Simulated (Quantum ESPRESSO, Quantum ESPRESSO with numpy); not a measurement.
## BAs: |S| of electrons against n = N_ionised, fitted and tested on a withheld row

System: BAs, 2 B and 2 As in the cell, space group P6_3mc. Cell as run: a = 3.341, b = 3.341, c = 5.531 Å, angles 90.0, 90.0, 120.0°, 4 atoms. From the study “What limits the mobility in BAs”.

Method: DFT LDA, scalar-relativistic, plane waves, GBRV ultrasoft pseudopotentials (Quantum ESPRESSO 7.5). Settings shared by all rows: cutoff 40 Ry, fixed occupations. The relaxation-time mobilities include in-scattering, computed again from the inputs after a first pass without it. Two models stand side by side: the polaron model dresses the carrier and counts polar modes alone, while the relaxation-time model keeps the bare mass and adds acoustic and impurity scattering, so their mobilities need not agree. Hellwarth's formula also reads low where kT is well under the phonon energy, by about 3kT/2ħω. These are closed-form models on parabolic, isotropic bands, good for trends.

Parabolic valleys; elastic rates added, polar scattering with in-scattering (Rode's ladder).

The table, with one value held back:

```tsv
n = N_ionised (cm⁻³)	|S| of electrons (μV/K)
1.000e15	?
1.000e16	884
1.000e17	711
1.000e18	548
1.000e19	361
1.000e20	156
```

Fit the rows given and predict the |S| of electrons at n = N_ionised = 1.000e15 cm⁻³.

**Law.** For a non-degenerate semiconductor the Seebeck coefficient moves by (k/e) ln 10 = 198 μV/K for each decade of carriers, a straight line in log10 n. Only rows with |S| over 200 μV/K (a picked bound, near the onset of degeneracy) and past any maximum of |S| are used. In symbols, S = c0 + c1 log10 n, with |S| of electrons in μV/K.

**Fit.** Least squares on 4 rows: the means are 17.5 for log10 n and 626 for the value; the sums about the means are Sxx = 5 and Sxy = -866. So c1 = Sxy/Sxx = -173.2 and c0 = 626 − c1 × 17.5 = 3657.

```tsv
n = N_ionised (cm⁻³)	log10 n	computed	fit	computed − fit
1.000e16	16	884	885.8	-1.8
1.000e17	17	711	712.6	-1.6
1.000e18	18	548	539.4	8.6
1.000e19	19	361	366.2	-5.2
```

The slope is -173 μV/K a decade, 87 % of the non-degenerate 198.

**Prediction.** At n = N_ionised = 1.000e15 cm⁻³, log10 n = 15, so the law predicts 1059.0 μV/K. The computed value is 1072 μV/K, 13.0 above the prediction (1.2 % of it). The row lies beyond the fitted rows, so this is an extrapolation. The miss is 2.5 times the rms residual of the fit, 5.2.

Measured cost of this study's runs, whether or not they are used above (LDA, BAs, 4 atoms, cutoff 40 Ry), on shared hosts:

| program | run | k-mesh | dense mesh | hardware | runs | wall time |
| --- | --- | --- | --- | --- | --- | --- |
| Quantum ESPRESSO's pw.x | SCF | 6×6×4 | – | 4 MPI ranks of Arm Neoverse V2 | 1 | 2.9 s |
| Quantum ESPRESSO's pw.x | cell relaxation | 9×9×4 | – | 4 MPI ranks of Arm Neoverse V2 | 1 | 21 s |
| Quantum ESPRESSO's pw.x | SCF | 9×9×4 | – | 4 MPI ranks of Arm Neoverse V2 | 1 | 5.1 s |
| Quantum ESPRESSO's pw.x | states at fixed density | 24×24×10 | 24×24×10 | 4 MPI ranks of Arm Neoverse V2 | 1 | 38 s |
| Quantum ESPRESSO's pw.x | bands at fixed density | – | – | 4 MPI ranks of Arm Neoverse V2 | 8 | 1.5 to 17 s each |
| Quantum ESPRESSO's pw.x | relaxation of atoms | 6×6×4 | – | 4 MPI ranks of Arm Neoverse V2 | 6 | 4 to 9.8 s each |
| Quantum ESPRESSO's ph.x | phonons by linear response | 9×9×4 | – | 4 MPI ranks of Arm Neoverse V2 | 1 | 81 s |
| Quantum ESPRESSO's dynmat.x | zone-centre modes, IR and Raman | 9×9×4 | – | 1 thread of Arm Neoverse V2 | 3 | 0.51 to 0.52 s each |

Each time is that of one step. Some steps read the files of earlier runs, which need not all be listed here.

[Launcher and loader lines and one remark on files are left out of these logs.]

[Logs are printed without paths, hosts, clocks, repeated set-up lines and the standing remarks that a program may print on its own settings, such as how far it seeks lower states.]

[Hosts, paths, dates, database ids (printed as entryN), source tags and the programs' standing remarks are cut or masked in the printed files.]
